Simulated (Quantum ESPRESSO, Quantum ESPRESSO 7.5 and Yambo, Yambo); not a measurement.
## Quasiparticle gap of HfS2 (P-3m1) in Yambo

Aim: the G0W0 gap of HfS2 (P-3m1) on PBE, step by step.

Main program and level: Quantum ESPRESSO 7.5 and Yambo 5.3.0; PBE and many-body steps on it, plane waves.

**What was measured.**

- Gap 1.96 eV: fundamental indirect gap, quoted from earlier experiment; bulk crystal (quoted in “Stress-Tuned Optical Transitions in Layered 1T-MX2 (M= Hf, Zr, Sn; X= S, Se) Crystals”, 2022, arxiv:2210.12074).

Most raw output is cut from this account.

### 1. Set-up

Symmetry: P-3m1, No. 164, trigonal system. Conventional cell: a = 3.635 Å, b = 3.635 Å, c = 5.850 Å, α = 90.00°, β = 90.00°, γ = 120.00°. Nearest to Hf lie 6 S at 2.55 Å. Nearest to S lie 3 Hf at 2.55 Å. Farther neighbours and most contacts between anions are not listed.

Geometry: measured lattice (from a paper); atoms relaxed with PBE; the structure entry is the Materials Project's. The runs that relaxed it are not among those shown. Spin-orbit coupling is left out unless a step names it.

### 2. Ground state

This step: Quantum ESPRESSO 7.5; DFT, PBE, plane waves, norm-conserving pseudopotentials.

The ground-state density comes first.

pw.in reads:

```
&control
  calculation = 'scf'
  prefix = 'x'
  outdir = 'o'
  pseudo_dir = 'pseudo'
/
&system
  ibrav = 0
  nat = 3
  ntyp = 2
  ecutwfc = 50.0
  nbnd = 17
  force_symmorphic = .true.
/
&electrons
  conv_thr = 1e-10
  electron_maxstep = 80
  mixing_beta = 0.5
/
ATOMIC_SPECIES
  Hf 178.49 Hf.upf
  S 32.06 S.upf
CELL_PARAMETERS angstrom
  3.6349998021 0.0000000459 0.0000000000
  -1.8174999408 3.1480021484 0.0000000000
  0.0000000000 0.0000000000 5.8500000000
ATOMIC_POSITIONS crystal
  Hf 0.0000000000 0.0000000000 0.0000000000
  S 0.6666666667 0.3333333333 0.7533873486
  S 0.3333333333 0.6666666667 0.2466126514
K_POINTS automatic
  6 6 4 0 0 0
```

Command:

```
$ OMP_NUM_THREADS=1 mpirun -n 4 pw.x -nk 4 -in pw.in > pw.out
```

It took 8.7 s on 4 MPI ranks of Intel Xeon Platinum 8259CL at 2.50GHz (Skylake/Cascade Lake), shared host; peak memory 0.27 GiB.

This step gave:

* total energy: -2140.4244 eV
* gap: 1.024 eV
* k of the valence top: 0, 0, 0
* k of the conduction bottom: 0, -0.5, -0.5
* least direct gap: 1.903 eV

The gap is indirect, with the least direct gap 0.88 eV higher.

### 3. Bands along the symmetry lines

The cheap functional maps the bands first; the places of the edges decide which points the dearer methods must see.

pw.in reads:

```
&control
  calculation = 'bands'
  prefix = 'x'
  outdir = 'o'
  pseudo_dir = 'pseudo'
/
&system
  ibrav = 0
  nat = 3
  ntyp = 2
  ecutwfc = 50.0
  nbnd = 18
  force_symmorphic = .true.
/
&electrons
  conv_thr = 1e-9
  electron_maxstep = 80
  diago_full_acc = .true.
  diago_thr_init = 5e-6
/
ATOMIC_SPECIES
  Hf 178.49 Hf.upf
  S 32.06 S.upf
CELL_PARAMETERS angstrom
  3.6349998021 0.0000000459 0.0000000000
  -1.8174999408 3.1480021484 0.0000000000
  0.0000000000 0.0000000000 5.8500000000
ATOMIC_POSITIONS crystal
  Hf 0.0000000000 0.0000000000 0.0000000000
  S 0.6666666667 0.3333333333 0.7533873486
  S 0.3333333333 0.6666666667 0.2466126514
K_POINTS crystal
  75
  0.00000000 0.00000000 0.00000000 1
  0.06250000 -0.00000000 0.00000000 1
  0.12500000 -0.00000001 0.00000000 1
  0.18750001 -0.00000001 0.00000000 1
  0.25000001 -0.00000001 0.00000000 1
  0.31250001 -0.00000002 0.00000000 1
  0.37500002 -0.00000002 0.00000000 1
  0.43750002 -0.00000003 0.00000000 1
  0.50000002 -0.00000003 0.00000000 1
  0.47916669 0.04166664 0.00000000 1
  0.45833335 0.08333330 0.00000000 1
  0.43750002 0.12499997 0.00000000 1
  0.41666668 0.16666663 0.00000000 1
  0.39583335 0.20833329 0.00000000 1
  0.37500002 0.24999996 0.00000000 1
  0.35416668 0.29166663 0.00000000 1
  0.33333335 0.33333329 0.00000000 1
  0.29166668 0.29166663 0.00000000 1
  0.25000001 0.24999997 0.00000000 1
  0.20833334 0.20833331 0.00000000 1
  0.16666667 0.16666665 0.00000000 1
  0.12500001 0.12499998 0.00000000 1
  0.08333334 0.08333332 0.00000000 1
  0.04166667 0.04166666 0.00000000 1
  0.00000000 0.00000000 0.00000000 1
  0.00000000 0.00000000 0.06250000 1
  0.00000000 0.00000000 0.12500000 1
  0.00000000 0.00000000 0.18750000 1
  0.00000000 0.00000000 0.25000000 1
  0.00000000 0.00000000 0.31250000 1
  0.00000000 0.00000000 0.37500000 1
  0.00000000 0.00000000 0.43750000 1
  0.00000000 0.00000000 0.50000000 1
  0.06250000 -0.00000000 0.50000000 1
  0.12500000 -0.00000001 0.50000000 1
  0.18750001 -0.00000001 0.50000000 1
  0.25000001 -0.00000001 0.50000000 1
  0.31250001 -0.00000002 0.50000000 1
  0.37500002 -0.00000002 0.50000000 1
  0.43750002 -0.00000003 0.50000000 1
  0.50000002 -0.00000003 0.50000000 1
  0.47916669 0.04166664 0.50000000 1
  0.45833335 0.08333330 0.50000000 1
  0.43750002 0.12499997 0.50000000 1
  0.41666668 0.16666663 0.50000000 1
  0.39583335 0.20833329 0.50000000 1
  0.37500002 0.24999996 0.50000000 1
  0.35416668 0.29166663 0.50000000 1
  0.33333335 0.33333329 0.50000000 1
  0.29166668 0.29166663 0.50000000 1
  0.25000001 0.24999997 0.50000000 1
  0.20833334 0.20833331 0.50000000 1
  0.16666667 0.16666665 0.50000000 1
  0.12500001 0.12499998 0.50000000 1
  0.08333334 0.08333332 0.50000000 1
  0.04166667 0.04166666 0.50000000 1
  0.00000000 0.00000000 0.50000000 1
  0.50000002 -0.00000003 0.50000000 1
  0.50000002 -0.00000003 0.43750000 1
  0.50000002 -0.00000003 0.37500000 1
  0.50000002 -0.00000003 0.31250000 1
  0.50000002 -0.00000003 0.25000000 1
  0.50000002 -0.00000003 0.18750000 1
  0.50000002 -0.00000003 0.12500000 1
  0.50000002 -0.00000003 0.06250000 1
  0.50000002 -0.00000003 0.00000000 1
  0.33333335 0.33333329 0.50000000 1
  0.33333335 0.33333329 0.43750000 1
  0.33333335 0.33333329 0.37500000 1
  0.33333335 0.33333329 0.31250000 1
  0.33333335 0.33333329 0.25000000 1
  0.33333335 0.33333329 0.18750000 1
  0.33333335 0.33333329 0.12500000 1
  0.33333335 0.33333329 0.06250000 1
  0.33333335 0.33333329 0.00000000 1
```

Run time: 8.9 s. Hardware: 4 MPI ranks; peak memory 0.24 GiB; 35 s of CPU time.

This step gave:

```
gap                        : 1.015 eV
k of the valence top       : 0.0417, 0.0417, 0
k of the conduction bottom : 0.5, 0, 0.5
least direct gap           : 1.922 eV
```

The gap is 1.015 eV, −0.009 eV from the run before at this level.

The electronic bands at the labelled points (eV, zero at the top of the highest filled band):

| point | band 9 | band 10 | band 11 | band 12 | band 13 | band 14 | band 15 | band 16 |
| --- | --- | --- | --- | --- | --- | --- | --- | --- |
| Γ | -2.85 | -0.16 | -0.16 | -0.01 | 1.91 | 1.91 | 2.54 | 5.30 |
| halfway | -2.74 | -2.58 | -1.12 | -0.53 | 1.55 | 3.13 | 3.39 | 5.40 |
| M | -2.57 | -2.53 | -2.04 | -1.42 | 1.15 | 3.96 | 3.99 | 6.19 |
| halfway | -2.59 | -2.38 | -2.32 | -1.76 | 2.05 | 3.66 | 3.76 | 5.58 |
| K | -3.58 | -2.22 | -2.22 | -1.70 | 2.50 | 3.62 | 3.62 | 5.57 |
| halfway | -3.14 | -2.48 | -1.74 | -0.65 | 2.12 | 2.70 | 3.88 | 4.84 |
| Γ | -2.85 | -0.16 | -0.16 | -0.01 | 1.91 | 1.91 | 2.54 | 5.30 |
| halfway | -2.83 | -0.90 | -0.23 | -0.23 | 1.89 | 1.89 | 2.72 | 5.52 |
| A | -2.81 | -1.90 | -0.30 | -0.30 | 1.87 | 1.87 | 2.79 | 5.76 |
| halfway | -2.60 | -2.22 | -1.10 | -0.91 | 1.48 | 3.19 | 3.72 | 4.94 |
| L | -2.70 | -2.41 | -1.14 | -0.93 | 1.02 | 3.94 | 4.03 | 5.64 |
| halfway | -2.61 | -2.57 | -1.89 | -1.26 | 1.79 | 3.71 | 3.76 | 5.42 |
| H | -3.78 | -2.28 | -1.86 | -1.86 | 2.71 | 3.27 | 3.27 | 6.18 |
| halfway | -2.61 | -2.05 | -1.81 | -0.88 | 2.35 | 2.37 | 4.01 | 5.06 |
| A | -2.81 | -1.90 | -0.30 | -0.30 | 1.87 | 1.87 | 2.79 | 5.76 |
| jump to L | -2.70 | -2.41 | -1.14 | -0.93 | 1.02 | 3.94 | 4.03 | 5.64 |
| halfway | -2.63 | -2.45 | -1.44 | -1.27 | 1.11 | 3.95 | 4.00 | 5.73 |
| M | -2.57 | -2.53 | -2.04 | -1.42 | 1.15 | 3.96 | 3.99 | 6.19 |
| jump to H | -3.78 | -2.28 | -1.86 | -1.86 | 2.71 | 3.27 | 3.27 | 6.18 |
| halfway | -3.69 | -2.03 | -2.03 | -1.98 | 2.61 | 3.43 | 3.43 | 5.86 |
| K | -3.58 | -2.22 | -2.22 | -1.70 | 2.50 | 3.62 | 3.62 | 5.57 |

### 4. Empty states on the mesh, 6×6×4 mesh, 291 bands

The sums over transitions need many empty states on a uniform mesh; this step solves for them.

pw.in reads:

```
&control
  calculation = 'nscf'
  prefix = 'x'
  outdir = 'o'
  pseudo_dir = 'pseudo'
/
&system
  ibrav = 0
  nat = 3
  ntyp = 2
  ecutwfc = 50.0
  nbnd = 291
  force_symmorphic = .true.
/
&electrons
  conv_thr = 1e-9
  electron_maxstep = 80
  diago_full_acc = .true.
  diago_thr_init = 5e-6
/
ATOMIC_SPECIES
  Hf 178.49 Hf.upf
  S 32.06 S.upf
CELL_PARAMETERS angstrom
  3.6349998021 0.0000000459 0.0000000000
  -1.8174999408 3.1480021484 0.0000000000
  0.0000000000 0.0000000000 5.8500000000
ATOMIC_POSITIONS crystal
  Hf 0.0000000000 0.0000000000 0.0000000000
  S 0.6666666667 0.3333333333 0.7533873486
  S 0.3333333333 0.6666666667 0.2466126514
K_POINTS automatic
  6 6 4 0 0 0
```

It took 88 s on 4 MPI ranks; peak memory 0.53 GiB; 5.9 min of CPU time.

This step gave:

* gap: 1.024 eV
* k of the valence top: 0, 0, 0
* k of the conduction bottom: 0, -0.5, -0.5
* least direct gap: 1.903 eV
* k points computed: 24
* lowest point of the top converged band, above the valence top: 137.4986 eV

On this mesh the gap is 1.024 eV.

### 5. Conversion and set-up

This step: Yambo 5.3.0; conversion and set-up on PBE, plane waves, norm-conserving pseudopotentials.

The states are converted to the many-body program's format and the q mesh is built.

Command:

```
$ (cd o/x.save; p2y > p2y.log; mv SAVE ../..); yambo > setup.log
```

### 6. Screening and self-energy, 6×6×4 mesh, 125 bands, screening to 136.1 eV

Now the one-shot GW correction: screening in the RPA, then the self-energy of the levels asked for.

This step: G0W0 on PBE, plane waves, norm-conserving pseudopotentials.

gw2.in reads:

```
HF_and_locXC
gw0
dyson
ppa
em1d
rim_cut
RandQpts= 1000000
RandGvec= 1 RL
EXXRLvcs= 50 Ry
VXCRLvcs= 200 Ry
Chimod= "HARTREE"
% BndsRnXp
 1 | 125 |
%
NGsBlkXp= 10 Ry
% LongDrXp
 1 | 1 | 1 |
%
% GbndRnge
 1 | 125 |
%
DysSolver= "n"
ExtendOut
PPAPntXp= 27.21138 eV
% QPkrange
 1 | 1 | 11 | 14 |
 12 | 12 | 11 | 14 |
 8 | 8 | 11 | 14 |
%
```

Command:

```
$ OMP_NUM_THREADS=1 mpirun -n 4 yambo -F gw2.in -J gw2 -C gw2 > gw2.log
```

Numbers from this step:

```
G0W0 gap on the points computed              : 2.135 eV
starting gap on the mesh                     : 1.024 eV
k of the valence top                         : 0, 0, 0
k of the conduction bottom                   : 0, -0.5, -0.5
least direct G0W0 gap on the computed points : 3.061 eV
Z at the valence top                         : 0.7800
Z at the conduction bottom                   : 0.8000
```

The gap on the mesh goes from 1.02 eV to 2.14 eV, a correction of +1.11 eV.

Limits: finite bands, cutoff and mesh; no spin-orbit coupling. v1 is the top filled band, c1 the lowest empty one. The levels before and after the correction (eV, zero at the valence-band top of each column):

|  | conduction bottom | valence top |
| --- | --- | --- |
| Kohn-Sham | 1.02 | 0.00 |
| G0W0 | 2.14 | 0.00 |

|  | level | energy (eV) |
| --- | --- | --- |
| Kohn-Sham | Γ v2 | -0.148 |
| Kohn-Sham | Γ v1 | 0.000 |
| Kohn-Sham | Γ c1-c2 | 1.922 |
| Kohn-Sham | (0 -0.5 -0.5) v2 | -1.134 |
| Kohn-Sham | (0 -0.5 -0.5) v1 | -0.921 |
| Kohn-Sham | (0 -0.5 -0.5) c1 | 1.024 |
| Kohn-Sham | (0 -0.5 -0.5) c2 | 3.954 |
| G0W0 | Γ v2 | -0.146 |
| G0W0 | Γ v1 | 0.000 |
| G0W0 | Γ c1-c2 | 3.264 |
| G0W0 | (0 -0.5 -0.5) v2 | -1.218 |
| G0W0 | (0 -0.5 -0.5) v1 | -0.989 |
| G0W0 | (0 -0.5 -0.5) c1 | 2.135 |
| G0W0 | (0 -0.5 -0.5) c2 | 5.516 |

### 7. Where the time went

Times are wall times on the hardware named with each run, good to a factor of about two.

| step | time | memory (GiB) |
| --- | --- | --- |
| ground state | 8.7 s | 0.27 |
| bands along the symmetry lines | 8.9 s | 0.24 |
| empty states on the mesh | 88 s | 0.53 |

### 8. Summary of results

| Quantity | Value |
| --- | --- |
| PBE gap | 1.02 eV, indirect |
| G0W0 gap on the mesh | 2.14 eV |
| GW settings | 6×6×4 mesh, 125 bands, screening to 136.1 eV, Godby-Needs plasmon pole |
| known limits | not at the basis limit; no spin-orbit coupling |

G0W0 moves the gap on the mesh from 1.02 eV to 2.14 eV (+1.11 eV), with Z of 0.78 and 0.80 at the edges. Only 3 of the mesh's irreducible points were corrected, so a valley elsewhere could overtake. The dearest step here is «screening and self-energy». Against experiment, by G0W0@PBE: the gap of 2.13 eV lies +0.17 eV from the measured 1.96 eV (indirect, quoted 2022). The calculation has static nuclei and no excitons; a measured gap holds zero-point and thermal motion, which mostly lowers it. Bands and cutoff are finite, so the gap is not at the basis limit. The miss can reach some tenths of an eV and take either sign; the mesh is an error of its own. In the G0W0 run levels were corrected at 3 k points alone, so a gap called «on the mesh» is the least over those, and an edge elsewhere would be missed. The many-body steps are scalar-relativistic: spin-orbit coupling is not in them.

[Paths, hosts, dates, memory and timing lines, banners, echoed tables and standing remarks are left out of the program output.]

[Logs are printed without paths, hosts, clocks, repeated set-up lines and the standing remarks that a program may print on its own settings, such as how far it seeks lower states.]

[Runs of the session that timed out or met a known fault of the program may be left out.]

[Hosts, paths, dates, database ids (printed as entryN), source tags and the programs' standing remarks are cut or masked in the printed files.]
